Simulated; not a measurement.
# Settings and their price: glassy Al2O3 (180 atoms)

Density of this cell: 3.05 g/cm³. The cell holds 180 atoms: 72 Al and 108 O. Its edges and angles: a = 12.596 Å, b = 12.596 Å, c = 12.596 Å, α = 90.0°, β = 90.0°, γ = 90.0°. 180 atoms (72 Al, 108 O) placed at random at 3.05 g/cm³, melted at 4500 K for 20 ps at fixed volume with the Morse and Coulomb pair potential with partial charges (Pedone, Malavasi, Menziani, Cormack and Segre, J. Phys. Chem. B 110, 11780 (2006)). Quenched from 4500 K to 300 K at 20 K/ps and fixed volume, held 5 ps. The starting density is a measured one.

Geometry: as in the input.

Reference run: Kohn-Sham DFT, PBE, PAW (set soft_2), plane waves, cutoff 420 eV, Γ point, fixed occupations.

- r.m.s. force component: 0.9606 eV/Å
- pressure: 4.442 GPa
- gap (highest filled to lowest empty level): 2.901 eV
- SCF cycles: 9
- time: 56 s on 4 threads of Arm Neoverse V2, shared host

Variants, in no order:
A. cutoff 350 eV
B. functional r2SCAN (500 eV)
C. dispersion D3(BJ)
D. k-mesh 2×2×2
E. hamiltonian.pseudopotentials.accuracy = "standard" and hamiltonian.pseudopotentials.kind = "nc"

Q: Order the variants from the smallest to the largest r.m.s. change of the forces.

D, C, A, E, B.

```
                                                                                           variant  Δ force, r.m.s. (meV/Å)  share of r.m.s. force (%)
                                                                                   D. k-mesh 2×2×2                     1.42                      0.148
                                                                              C. dispersion D3(BJ)                     5.51                      0.573
                                                                                  A. cutoff 350 eV                     10.3                       1.08
E. hamiltonian.pseudopotentials.accuracy = "standard" and hamiltonian.pseudopotentials.kind = "nc"                     31.4                       3.27
                                                                     B. functional r2SCAN (500 eV)                     74.1                       7.72
```

[Logs are printed without paths, hosts, clocks, repeated set-up lines and the standing remarks that a program may print on its own settings, such as how far it seeks lower states.]

[Hosts, paths, dates, database ids (printed as entryN), source tags and the programs' standing remarks are cut or masked in the printed files.]
